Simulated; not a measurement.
# Charge state 0 of V_Al in Al2O3 (R-3c)

How does the lattice of Al2O3 (R-3c) respond to V_Al at charge 0, and which states lie at the filling edge? The model is a cell of 80 host atoms with 1 Al taken out.

Main program and level: unnamed code; plane-wave PAW DFT, PBEsol and r2SCAN; relaxation and single points of a defect supercell.

## (1) The structure

The cell holds 79 atoms: 31 Al and 48 O. Cell: a = 10.278 Å, b = 10.278 Å, c = 10.278 Å, α = 55.3°, β = 55.3°, γ = 55.3°. It derives from Al2O3 (space group R-3c). Nearest the centre at fractional (0.426, 0.426, 0.426): O19 at 1.86 Å, O48 at 1.86 Å, O25 at 1.86 Å, O46 at 1.97 Å, O17 at 1.97 Å, O24 at 1.97 Å, Al1 at 2.66 Å, Al62 at 2.80 Å.

Structure file:

```xyz
79
Lattice="4.7733 2.7559 8.6752 -4.7733 2.7559 8.6752 0.0000 -5.5117 8.6752" Properties=species:S:1:pos:R:3 pbc="T T T"
Al    0.0000    0.0000    8.4317
Al    0.0000    0.0000    1.9253
Al    0.0000    0.0000    4.5811
O     0.9268   -1.3779    5.4220
O     1.6567    0.1137    7.5908
O    -1.6567   -0.1137    5.4220
O     0.7299    1.4916    5.4220
O    -0.7299   -1.4916    7.5908
O    -0.9268    1.3779    7.5908
Al    0.0000   -2.7559   12.7694
Al    0.0000   -2.7559   15.4252
Al    0.0000   -2.7559    6.2629
Al    0.0000   -2.7559    8.9188
O     0.9268   -4.1338    9.7597
O     1.6567   -2.6422   11.9285
O    -1.6567   -2.8696    9.7597
O     0.7299   -1.2642    9.7597
O    -0.7299   -4.2475   11.9285
O    -0.9268   -1.3779   11.9285
Al   -2.3867    1.3779   12.7694
Al   -2.3867    1.3779   15.4252
Al   -2.3867    1.3779    6.2629
Al   -2.3867    1.3779    8.9188
O    -1.4598    0.0000    9.7597
O    -0.7299    1.4916   11.9285
O    -4.0434    1.2642    9.7597
O    -1.6567    2.8696    9.7597
O    -3.1166   -0.1137   11.9285
O    -3.3135    2.7559   11.9285
Al   -2.3867   -1.3779   17.1070
Al   -2.3867   -1.3779   19.7628
Al   -2.3867   -1.3779   10.6005
Al   -2.3867   -1.3779   13.2564
O    -1.4598   -2.7559   14.0973
O    -0.7299   -1.2642   16.2661
O    -4.0434   -1.4916   14.0973
O    -1.6567    0.1137   14.0973
O    -3.1166   -2.8696   16.2661
O    -3.3135    0.0000   16.2661
Al    2.3867    1.3779   12.7694
Al    2.3867    1.3779   15.4252
Al    2.3867    1.3779    6.2629
Al    2.3867    1.3779    8.9188
O     3.3135    0.0000    9.7597
O     4.0434    1.4916   11.9285
O     0.7299    1.2642    9.7597
O     3.1166    2.8696    9.7597
O     1.6567   -0.1137   11.9285
O     1.4598    2.7559   11.9285
Al    2.3867   -1.3779   17.1070
Al    2.3867   -1.3779   19.7628
Al    2.3867   -1.3779   10.6005
Al    2.3867   -1.3779   13.2564
O     3.3135   -2.7559   14.0973
O     4.0434   -1.2642   16.2661
O     0.7299   -1.4916   14.0973
O     3.1166    0.1137   14.0973
O     1.6567   -2.8696   16.2661
O     1.4598    0.0000   16.2661
Al    0.0000    2.7559   17.1070
Al    0.0000    2.7559   19.7628
Al    0.0000    2.7559   10.6005
Al    0.0000    2.7559   13.2564
O     0.9268    1.3779   14.0973
O     1.6567    2.8696   16.2661
O    -1.6567    2.6422   14.0973
O     0.7299    4.2475   14.0973
O    -0.7299    1.2642   16.2661
O    -0.9268    4.1338   16.2661
Al    0.0000    0.0000   21.4446
Al    0.0000    0.0000   24.1004
Al    0.0000    0.0000   14.9382
Al    0.0000    0.0000   17.5940
O     0.9268   -1.3779   18.4349
O     1.6567    0.1137   20.6037
O    -1.6567   -0.1137   18.4349
O     0.7299    1.4916   18.4349
O    -0.7299   -1.4916   20.6037
O    -0.9268    1.3779   20.6037
```

The host's dielectric constants go in as inputs: (3.29, 3.29, 3.26) for the electrons alone, (9.66, 9.66, 11.75) with the ions, from a response run on this crystal (DFPT, PBEsol) at that run's own cell.

The cell's shortest repeat is 9.5 Å.

The total moment is held at 1 μB.

## (2) Relaxation, PBEsol

Random displacements of about 0.05 Å break the site symmetry at the start, so that the relaxation can reach a distorted minimum if there is one. Forces are taken at one point at (¼, ¼, ¼). The electron count is odd, so at least one spin is unpaired; this run locks the moment at 1 μB.

Input file q0_M1.relax/input.yaml:

```yaml
crystal:
  lattice:
    - [2.38665266, 1.37793456, 4.33762254]
    - [-2.38665266, 1.37793456, 4.33762254]
    - [0.0, -2.75586912, 4.33762254]
  atoms:
    - { symbol: Al, position: [0.6479532, 0.6479532, 0.6479532] }
    - { symbol: Al, position: [0.8520468, 0.8520468, 0.8520468] }
    - { symbol: Al, position: [0.1479532, 0.1479532, 0.1479532] }
    - { symbol: Al, position: [0.3520468, 0.3520468, 0.3520468] }
    - { symbol: O, position: [0.44416831, 0.05583169, 0.75] }
    - { symbol: O, position: [0.94416831, 0.25, 0.55583169] }
    - { symbol: O, position: [0.05583169, 0.75, 0.44416831] }
    - { symbol: O, position: [0.75, 0.44416831, 0.05583169] }
    - { symbol: O, position: [0.25, 0.55583169, 0.94416831] }
    - { symbol: O, position: [0.55583169, 0.94416831, 0.25] }
  supercell: [2, 2, 2]
  defects: [{ vacancy: 1 }]
basis:
  ecutwfc: 420
  xc_grid: 2
hamiltonian:
  xc: pbesol
  pseudopotentials: { kind: paw, paw: { folder: soft_1 }, xc_functional: pbe }
kpoints:
  mp_grid: { grid: [1, 1, 1], shift: [0.25, 0.25, 0.25] }
magnetization:
  spin_polarized: true
  initial_magnetization: 1
  spin_locking: { lock_magnetization: hard }
scf:
  occupations: { method: fixed }
  max_iter: 100
output:
  forces: true
  charged_corrections: { epsilon: [3.29, 3.29, 3.26], static_epsilon: [9.66, 9.66, 11.75] }
relax:
  f_tol: 0.02
  max_steps: 80
  random_displacement: { amplitude: 0.05, seed: 9090 }
checkpoint:
  write: "../q0_M1.relax.run"
  compress: false
  write_wavefunctions: true
  write_every: 100000
```

Command:

```console
$ dft run input.yaml --threads 4 --pin off --max-ram 7536MiB --backend cpu --events-out ev --progress --plain --runs-dir out
```

Numbers of over 12 decimals in the logs are rounded to 6 here.

Log:

```text
[... repeated set-up lines and file paths are left out, and long positions are rounded to six places ...]
Engine: dft, x86_64-unknown-linux-gnu
Pseudopotentials: kind: paw
Pseudopotential: Al, paw, valence charge 3, recommended cutoff 420 eV (normal), soft_1/Al.paw
Pseudopotential: O, paw, valence charge 6, recommended cutoff 420 eV (normal), soft_1/O.paw
Functional definition: PBEsol
  exchange = pbesol_x
  correlation = pbesol_c
Crystal: 79 atoms, lattice volume = 684.717 Å³
Basis set: ecut = 420 eV, 13355 PW (Γ), exchange–correlation on 144×144×144 points (8 copies of the dense FFT grid, shifted against one another)
Bands: 270, of which v1, the nominal top of the filled ones, is band 191 counted from 1 (190 counted from 0)
Symmetry: 1 space group operations
k-points: 1
Non-local potential: Al, projectors of the file, l = 0: 2, l = 1: 2, l = 2: 1
Non-local potential: O, projectors of the file, l = 0: 2, l = 1: 2, l = 2: 1
PAW form: soft (Blöchl's): semilocal exchange-correlation on the pseudo side does not see the compensation charge
PAW frozen core: Al, regenerated for the run's functional, and the local potential with it (the file was generated under x = pbe(κ = 0.804, μ = 0.219515), c = pbe(β = 0.066725))
PAW frozen core: O, regenerated for the run's functional, and the local potential with it (the file was generated under x = pbe(κ = 0.804, μ = 0.219515), c = pbe(β = 0.066725))
PAW one-centre angular grid: Al, 110 points (default); XC on 64 Gauss nodes
PAW one-centre angular grid: O, 110 points (default); XC on 64 Gauss nodes
Initial density: superposition of atomic densities (chi_scale 0.1, normalization cell, long waves kept (reshape's long-wave potential 0.24 eV rms))
Starting moments: Σ|m| = 1 μB on 79 of 79 sites
Initial wavefunctions: pseudopotential atomic-orbital guess
Functional: x = pbesol(κ = 0.804, μ = 0.123457), c = pbesol(β = 0.046)
SCF iter   1: F=—  HF=-43316.055909 eV  |F-HF|=—  |Δ(HF+E_count)|=         —  Δρ=6.15e-2 (↑6.04e-2 ↓6.15e-2)  dr2=9.73e1  dr2_m=4.00e-1  M=1.000 μB ∫|m|=1.020 μB  β_m=0.30  ethr=3.10e-3  ⟨swp⟩=5.0  Hψ=1628  notcnv=0  defer=154
preconditioner: auto → Resta (q_TF=auto, 2.474 Å⁻¹)  ε∞=3.4  [insulator: Δε(μ)=0.138 eV  Ē_g=18.054 eV  n_scr=174 (ndim 8)  ℏωp=27.7 eV  f_vac=0.000  ε∞_Penn≈3.4]
spin=Collinear: Resta preconditioning applied to the charge; magnetization (m = ρ↑ − ρ↓) channel mixes plain (no charge-response kernel on spin).
SCF iter   2: F=—  HF=-43299.098338 eV  |F-HF|=—  |Δ(HF+E_count)|=    1.70e1  Δρ=4.20e-2 (↑3.52e-2 ↓4.20e-2)  dr2=4.47e1  dr2_m=3.76e-1  M=1.000 μB ∫|m|=1.037 μB  β_m=0.38  ethr=3.10e-3  ⟨swp⟩=3.0  Hψ=923  notcnv=0  defer=154
SCF iter   3: F=—  HF=-43295.392598 eV  |F-HF|=—  |Δ(HF+E_count)|=    3.71e0  Δρ=3.44e-2 (↑2.83e-2 ↓3.44e-2)  dr2=2.74e1  dr2_m=3.13e-1  M=1.000 μB ∫|m|=1.059 μB  β_m=0.36  ethr=3.10e-3  ⟨swp⟩=3.0  Hψ=889  notcnv=0  defer=155
SCF iter   4: F=—  HF=-43293.801731 eV  |F-HF|=—  |Δ(HF+E_count)|=    1.59e0  Δρ=3.36e-2 (↑2.39e-2 ↓3.36e-2)  dr2=2.52e1  dr2_m=2.62e-1  M=1.000 μB ∫|m|=1.137 μB  β_m=0.32  ethr=3.10e-3  ⟨swp⟩=2.5  Hψ=639  notcnv=0  defer=155
SCF iter   5: F=—  HF=-43291.987567 eV  |F-HF|=—  |Δ(HF+E_count)|=    1.81e0  Δρ=2.34e-2 (↑2.32e-2 ↓2.34e-2)  dr2=1.47e1  dr2_m=2.76e-1  M=1.000 μB ∫|m|=1.099 μB  β_m=0.38  ethr=3.10e-3  ⟨swp⟩=2.0  Hψ=567  notcnv=0  defer=154
SCF iter   6: F=—  HF=-43291.900066 eV  |F-HF|=—  |Δ(HF+E_count)|=   8.75e-2  Δρ=2.32e-2 (↑2.14e-2 ↓2.32e-2)  dr2=1.61e1  dr2_m=1.47e-1  M=1.000 μB ∫|m|=1.104 μB  β_m=0.22  ethr=3.10e-3  ⟨swp⟩=2.0  Hψ=405  notcnv=0  defer=155
SCF iter   7: F=—  HF=-43292.765161 eV  |F-HF|=—  |Δ(HF+E_count)|=   8.65e-1  Δρ=3.27e-2 (↑2.23e-2 ↓3.27e-2)  dr2=2.59e1  dr2_m=4.28e-1  M=1.000 μB ∫|m|=1.121 μB  β_m=0.26  ethr=3.10e-3  ⟨swp⟩=2.0  Hψ=567  notcnv=0  defer=154
SCF iter   8: F=—  HF=-43291.718796 eV  |F-HF|=—  |Δ(HF+E_count)|=    1.05e0  Δρ=2.63e-2 (↑2.12e-2 ↓2.63e-2)  dr2=1.75e1  dr2_m=4.37e-1  M=1.000 μB ∫|m|=1.133 μB  β_m=0.25  ethr=3.10e-3  ⟨swp⟩=2.0  Hψ=393  notcnv=0  defer=151
SCF iter   9: F=—  HF=-43291.036882 eV  |F-HF|=—  |Δ(HF+E_count)|=   6.82e-1  Δρ=1.58e-2 (↑1.26e-2 ↓1.58e-2)  dr2=6.69e0  dr2_m=9.90e-2  M=1.000 μB ∫|m|=1.299 μB  β_m=0.26  ethr=3.10e-3  ⟨swp⟩=2.0  Hψ=477  notcnv=0  defer=151
SCF iter  10: F=—  HF=-43291.320055 eV  |F-HF|=—  |Δ(HF+E_count)|=   2.83e-1  Δρ=1.71e-2 (↑1.36e-2 ↓1.71e-2)  dr2=7.41e0  dr2_m=2.13e-1  M=1.000 μB ∫|m|=1.427 μB  β_m=0.24  ethr=1.76e-3  ⟨swp⟩=2.0  Hψ=480  notcnv=0  defer=151
SCF iter  11: F=—  HF=-43291.135354 eV  |F-HF|=—  |Δ(HF+E_count)|=   1.85e-1  Δρ=1.26e-2 (↑1.16e-2 ↓1.26e-2)  dr2=3.02e0  dr2_m=3.55e-1  M=1.000 μB ∫|m|=1.984 μB  β_m=0.20  ethr=1.76e-3  ⟨swp⟩=2.0  Hψ=474  notcnv=0  defer=151
SCF iter  12: F=—  HF=-43291.062311 eV  |F-HF|=—  |Δ(HF+E_count)|=   7.30e-2  Δρ=1.23e-2 (↑1.07e-2 ↓1.23e-2)  dr2=1.89e0  dr2_m=4.84e-1  M=1.000 μB ∫|m|=2.498 μB  β_m=0.67  ethr=7.92e-4  ⟨swp⟩=1.5  Hψ=390  notcnv=0  defer=151
SCF iter  13: F=—  HF=-43291.115527 eV  |F-HF|=—  |Δ(HF+E_count)|=   5.32e-2  Δρ=1.01e-2 (↑9.91e-3 ↓1.01e-2)  dr2=1.68e0  dr2_m=3.36e-1  M=1.000 μB ∫|m|=2.607 μB  β_m=0.36  ethr=4.97e-4  ⟨swp⟩=2.0  Hψ=476  notcnv=0  defer=151
SCF iter  14: F=—  HF=-43291.189883 eV  |F-HF|=—  |Δ(HF+E_count)|=   7.44e-2  Δρ=9.12e-3 (↑8.74e-3 ↓9.12e-3)  dr2=1.43e0  dr2_m=2.25e-1  M=1.000 μB ∫|m|=2.714 μB  β_m=0.15  ethr=4.42e-4  ⟨swp⟩=2.0  Hψ=400  notcnv=0  defer=153
SCF iter  15: F=—  HF=-43291.197061 eV  |F-HF|=—  |Δ(HF+E_count)|=   7.18e-3  Δρ=1.10e-2 (↑5.72e-3 ↓1.10e-2)  dr2=1.56e0  dr2_m=2.01e-1  M=1.000 μB ∫|m|=2.754 μB  β_m=0.42  ethr=3.76e-4  ⟨swp⟩=2.0  Hψ=475  notcnv=0  defer=152
SCF iter  16: F=—  HF=-43291.132063 eV  |F-HF|=—  |Δ(HF+E_count)|=   6.50e-2  Δρ=5.58e-3 (↑5.58e-3 ↓5.41e-3)  dr2=5.25e-1  dr2_m=7.85e-2  M=1.000 μB ∫|m|=2.688 μB  β_m=0.41  ethr=3.76e-4  ⟨swp⟩=2.0  Hψ=624  notcnv=0  defer=153
SCF iter  17: F=—  HF=-43291.108761 eV  |F-HF|=—  |Δ(HF+E_count)|=   2.33e-2  Δρ=7.21e-3 (↑2.18e-3 ↓7.21e-3)  dr2=5.74e-1  dr2_m=7.29e-2  M=1.000 μB ∫|m|=2.721 μB  β_m=0.41  ethr=1.38e-4  ⟨swp⟩=2.0  Hψ=431  notcnv=0  defer=155
SCF iter  18: F=—  HF=-43291.091721 eV  |F-HF|=—  |Δ(HF+E_count)|=   1.70e-2  Δρ=2.92e-3 (↑1.93e-3 ↓2.92e-3)  dr2=9.76e-2  dr2_m=1.71e-2  M=1.000 μB ∫|m|=2.630 μB  β_m=0.42  ethr=1.38e-4  ⟨swp⟩=2.0  Hψ=392  notcnv=0  defer=154
SCF iter  19: F=—  HF=-43291.089792 eV  |F-HF|=—  |Δ(HF+E_count)|=   1.93e-3  Δρ=2.23e-3 (↑9.98e-4 ↓2.23e-3)  dr2=4.68e-2  dr2_m=9.53e-3  M=1.000 μB ∫|m|=2.668 μB  β_m=0.39  ethr=2.56e-5  ⟨swp⟩=2.0  Hψ=627  notcnv=0  defer=155
[...]
relax step   5: F+E_penalty+E_count = -43293.91675638 eV  Δ(F+E_penalty+E_count) = -4.535e-2 eV  max|allowed force component| = 9.670e-2 eV/Å  Δτ_max = 0.0351 Å  (18 SCF iters, accepted)
relax step   6: F+E_penalty+E_count = -43293.89299453 eV  Δ(F+E_penalty+E_count) = +2.376e-2 eV  max|allowed force component| = 2.212e-1 eV/Å  Δτ_max = 0.0447 Å  (18 SCF iters, dr2 threshold 5.84e-7 eV, rejected (line search))
relax step   7: F+E_penalty+E_count = -43293.91880514 eV  Δ(F+E_penalty+E_count) = -2.049e-3 eV  max|allowed force component| = 6.953e-2 eV/Å  Δτ_max = 0.0156 Å  (21 SCF iters, accepted)
relax step   8: F+E_penalty+E_count = -43293.92074622 eV  Δ(F+E_penalty+E_count) = -1.941e-3 eV  max|allowed force component| = 3.709e-2 eV/Å  Δτ_max = 0.0078 Å  (11 SCF iters, dr2 threshold 8.41e-7 eV, accepted)
SCF iter   1: F=—  HF=-43293.920938 eV  |F-HF|=—  |Δ(HF+E_count)|=         —  Δρ=4.04e-4 (↑3.37e-4 ↓4.04e-4)  dr2=2.85e-3  dr2_m=3.92e-4  M=1.000 μB ∫|m|=2.841 μB  β_m=0.30  ethr=6.24e-6  ⟨swp⟩=5.0  Hψ=957  notcnv=0  defer=155
SCF iter   2: F=—  HF=-43293.921824 eV  |F-HF|=—  |Δ(HF+E_count)|=   8.87e-4  Δρ=2.05e-3 (↑7.99e-4 ↓2.05e-3)  dr2=4.61e-2  dr2_m=6.96e-3  M=1.000 μB ∫|m|=2.842 μB  β_m=0.18  ethr=7.49e-7  ⟨swp⟩=2.0  Hψ=564  notcnv=0  defer=151  recentre
SCF iter   3: F=—  HF=-43293.920873 eV  |F-HF|=—  |Δ(HF+E_count)|=   9.51e-4  Δρ=4.93e-4 (↑1.43e-4 ↓4.93e-4)  dr2=2.47e-3  dr2_m=3.85e-4  M=1.000 μB ∫|m|=2.842 μB  β_m=0.14  ethr=7.49e-7  ⟨swp⟩=2.0  Hψ=540  notcnv=0  defer=151
SCF iter   4: F=—  HF=-43293.920829 eV  |F-HF|=—  |Δ(HF+E_count)|=   4.34e-5  Δρ=1.31e-4 (↑9.98e-5 ↓1.31e-4)  dr2=2.50e-4  dr2_m=3.58e-5  M=1.000 μB ∫|m|=2.841 μB  β_m=0.17  ethr=6.49e-7  ⟨swp⟩=1.0  Hψ=389  notcnv=0  defer=151
SCF iter   5: F=—  HF=-43293.920810 eV  |F-HF|=—  |Δ(HF+E_count)|=   1.95e-5  Δρ=1.19e-4 (↑4.41e-5 ↓1.19e-4)  dr2=1.56e-4  dr2_m=2.28e-5  M=1.000 μB ∫|m|=2.842 μB  β_m=0.17  ethr=6.56e-8  ⟨swp⟩=1.0  Hψ=389  notcnv=0  defer=151
SCF iter   6: F=—  HF=-43293.920815 eV  |F-HF|=—  |Δ(HF+E_count)|=   4.67e-6  Δρ=4.66e-5 (↑2.20e-5 ↓4.66e-5)  dr2=2.46e-5  dr2_m=3.52e-6  M=1.000 μB ∫|m|=2.841 μB  β_m=0.21  ethr=4.11e-8  ⟨swp⟩=2.0  Hψ=673  notcnv=0  defer=151
SCF iter   7: F=—  HF=-43293.921268 eV  |F-HF|=—  |Δ(HF+E_count)|=   4.53e-4  Δρ=1.66e-5 (↑1.08e-5 ↓1.66e-5)  dr2=3.66e-6  dr2_m=3.42e-7  M=1.000 μB ∫|m|=2.841 μB  β_m=0.29  ethr=6.46e-9  ⟨swp⟩=1.0  Hψ=389  notcnv=0  defer=151
SCF iter   8: F=—  HF=-43293.921267 eV  |F-HF|=—  |Δ(HF+E_count)|=   3.12e-7  Δρ=1.05e-5 (↑5.38e-6 ↓1.05e-5)  dr2=1.35e-6  dr2_m=1.45e-7  M=1.000 μB ∫|m|=2.841 μB  β_m=0.41  ethr=9.61e-10  ⟨swp⟩=3.0  Hψ=693  notcnv=0  defer=151
SCF iter   9: F=—  HF=-43293.921267 eV  |F-HF|=—  |Δ(HF+E_count)|=   6.17e-8  Δρ=8.71e-6 (↑4.61e-6 ↓8.71e-6)  dr2=9.50e-7  dr2_m=1.38e-7  M=1.000 μB ∫|m|=2.841 μB  β_m=0.39  ethr=3.53e-10  ⟨swp⟩=2.5  Hψ=682  notcnv=0  defer=151
SCF iter  10: F=—  HF=-43293.921267 eV  |F-HF|=—  |Δ(HF+E_count)|=   1.92e-8  Δρ=4.39e-6 (↑2.43e-6 ↓4.39e-6)  dr2=2.46e-7  dr2_m=3.66e-8  M=1.000 μB ∫|m|=2.841 μB  β_m=0.56  ethr=2.49e-10  ⟨swp⟩=1.0  Hψ=389  notcnv=0  defer=151
SCF iter  11: F=-43293.921267 eV  HF=-43293.921267 eV  |F-HF|=4.45e-9  |Δ(HF+E_count)|=   3.05e-9  Δρ=6.76e-7 (↑4.90e-7 ↓6.76e-7)  dr2=6.84e-9  dr2_m=6.09e-10  M=1.000 μB ∫|m|=2.841 μB  ethr=2.62e-11  ⟨swp⟩=3.0  Hψ=964  notcnv=0
SCF 9 converged in 11 iterations: F = -43293.921267 eV  dr2 = 6.84e-9
relax step   9: F+E_penalty+E_count = -43293.92126719 eV  Δ(F+E_penalty+E_count) = -5.210e-4 eV  max|allowed force component| = 1.125e-2 eV/Å  Δτ_max = 0.0028 Å  (11 SCF iters, accepted)
NSCF: frozen V_eff on 1 k-points
the band table was solved once a step of the walk had ended and its energy, with any forces and stress, was formed, with the checks that follow a solve (2833 applications of the Hamiltonian). They found nothing against the state; [...]
SCF converged after 11 iterations
Stability checked in part: among states of this total moment the steps that led to this state did not find it unstable. No probe was made; neither looks for a lower state of another moment (fixed_total_moment; see scf.lower_state_search)
Magnetization: 1.0000 μB (191.0000 up, 190.0000 down)
Absolute magnetization: 2.8461 μB (∫|ρ↑−ρ↓|, with the PAW one-centre terms)
Spin contamination: 0.9361 ħ² per cell (⟨S²⟩ above its minimum at these occupations)
Per-site moments (μB) at R_I (Å): [(-0.000656024, 0.775118), (-4.223648823636665e-5, 0.765393), (-1.4702609444739479e-5, 0.765349), [... 76 left out ...]
Free energy (F): -43293.921267 eV
Harris-Foulkes:  -43293.921267 eV  (|F-HF|=4.45e-9)
Internal energy: -43293.921267 eV  (E = F + TS)
E sigma→0 (E₀):  -43293.921267 eV
Fermi energy:    7.458267 (↑ 7.372133, ↓ 7.458267) eV
--- Per-component energies (eV) ---
  E_band       = 330.991871
  E_kinetic    = 9050.982779
  E_local      = -15936.871427  (includes V_loc(G=0)·N_el)
  E_nonlocal   = 2821.294665
  E_hartree    = 5993.869450
  E_xc         = -4634.195861
  E_vxc        = -5373.558964  (∫ρ·V_xc dr)
  E_paw        = -21719.620450  (= ΣΔE_a)
  E_vpaw       = -2218.631822  (= ΣTr[D̂ρ^β])
  E_aug_tail   = 0.037916  (compensation charges beyond the density's cutoff)
  E_ewald      = -18871.705470
  E_core_change = 2.287131  (= ΣΔE_core)
  E_smearing   = -0.000000  (= −TS)
  E_closure    = -0.000000  (closes the sum)
  Σ components = -43293.921267   (vs F -43293.921267, Δ=0.00e0)
--- Forces (eV/Å), atoms counted from 1 ---
  atom   1  Al    -0.00366817     0.00320449     0.00012246
  atom   2  Al    -0.00026329     0.00227901     0.00219645
  [... 14 atoms left out ...]
  atom  17  O      0.00717589    -0.00358486     0.00775311
  [... 1 atom left out ...]
  atom  19  O      0.01125162    -0.00536660     0.00910469
  [... 4 atoms left out ...]
  atom  24  O      0.00182221     0.00817957    -0.00331477
  atom  25  O     -0.00240106    -0.00446040     0.00431386
  [... 6 atoms left out ...]
  atom  32  Al    -0.00469105     0.00215688    -0.00229794
  [... 13 atoms left out ...]
  atom  46  O      0.00168625     0.00189231     0.00088883
  [... 1 atom left out ...]
  atom  48  O     -0.00260199     0.01116061     0.00243436
  [... 3 atoms left out ...]
  atom  52  Al    -0.00629086    -0.00722369    -0.00122823
  [... 9 atoms left out ...]
  atom  62  Al     0.00788357     0.00285397    -0.00481626
  [... 17 atoms left out ...]
  max |Σ_I F_I| component: 3.25e-5 eV/Å
--- Band table (eV) ---
  k-point 0 ↑: bands = ["-11.8776", "-11.3576", "-10.9695", "-10.9387", [... 262 left out ...] "20.2645", "20.2908", "20.3682", "20.4249"]
  k-point 0 ↓: bands = ["-11.8595", "-11.3385", "-10.9432", "-10.9224", [... 262 left out ...] "20.2758", "20.3026", "20.3748", "20.4319"]
--- Relaxed structure (9 steps of the walk, 7 accepted, 0 SCFs on fresh bases) ---
  F+E_penalty+E_count = -43293.92126719 eV   max|allowed force component| = 1.125e-2 eV/Å
  atoms:
    - { symbol: Al, position: [0.330554, 0.330225, 0.327604] }
    - { symbol: Al, position: [0.075010, 0.073486, 0.073083] }
    [... 14 atoms left out ...]
    - { symbol: O, position: [0.371231, 0.209758, 0.531979] }
    [... 1 atom left out ...]
    - { symbol: O, position: [0.259280, 0.473835, 0.644125] }
    [... 4 atoms left out ...]
    - { symbol: O, position: [0.212218, 0.533105, 0.368273] }
    - { symbol: O, position: [0.475376, 0.644831, 0.256660] }
    [... 6 atoms left out ...]
    - { symbol: Al, position: [0.085211, 0.570286, 0.564914] }
    [... 13 atoms left out ...]
    - { symbol: O, position: [0.534717, 0.369671, 0.207231] }
    [... 1 atom left out ...]
    - { symbol: O, position: [0.643403, 0.258948, 0.474487] }
    [... 3 atoms left out ...]
    - { symbol: Al, position: [0.568189, 0.083347, 0.569687] }
    [... 9 atoms left out ...]
    - { symbol: Al, position: [0.571705, 0.565940, 0.082705] }
    [... 17 atoms left out ...]
```

The job ended after 3.7 min (4 threads of Intel Xeon Platinum 8259CL at 2.50GHz (Skylake/Cascade Lake), shared host; peak memory 2.3 GiB; 14 min of CPU time).

The steps of the relaxation:

```tsv
step	energy less that of the first step (eV)	largest force component (eV/Å)
1	0.0000	2.4030
2	-1.7026	1.8825
3	-2.7547	0.2319
4	-2.7536	0.3745
5	-2.8000	0.0967
6	-2.7763	0.2212
7	-2.8021	0.0695
8	-2.8040	0.0371
9	-2.8046	0.0113
```

Relaxation steps 4, 6 were tried and not accepted.

The atoms that moved most (Å, from the sites as typed, ahead of the random displacement, the mean shift of all atoms taken out):

```tsv
atom	dx	dy	dz	length
O25	-0.086	0.174	0.020	0.195
O19	-0.104	-0.159	0.024	0.191
O48	0.172	-0.022	0.020	0.174
Al1	-0.005	0.008	0.147	0.147
O46	0.051	0.079	-0.112	0.146
O17	0.034	-0.074	-0.100	0.129
O24	-0.079	0.017	-0.095	0.124
Al32	0.064	0.064	-0.009	0.091
```

The largest force component ends at 0.0113 eV/Å, within the tolerance of 0.02 eV/Å. The energy fell by 2.80 eV, counted from the randomly displaced start.

Neighbours of the ideal centre at the end:

```tsv
atom	distance (Å)
O48	2.029
O19	2.032
O25	2.046
O24	2.093
O17	2.102
O46	2.128
Al1	2.513
Al32	2.706
Al52	2.722
Al62	2.726
```

(Part 1 of 2 ends here.)

[Logs are printed without paths, hosts, clocks, repeated set-up lines and the standing remarks that a program may print on its own settings, such as how far it seeks lower states.]

[Hosts, paths, dates, database ids (printed as entryN), source tags and the programs' standing remarks are cut or masked in the printed files.]

[A defect's name tells the site on which it was built; relaxed atoms can leave that site.]

[For some hosts the program warned that the k-mesh of the response run may be too coarse for force constants and the static dielectric constant; such warnings are not shown here.]
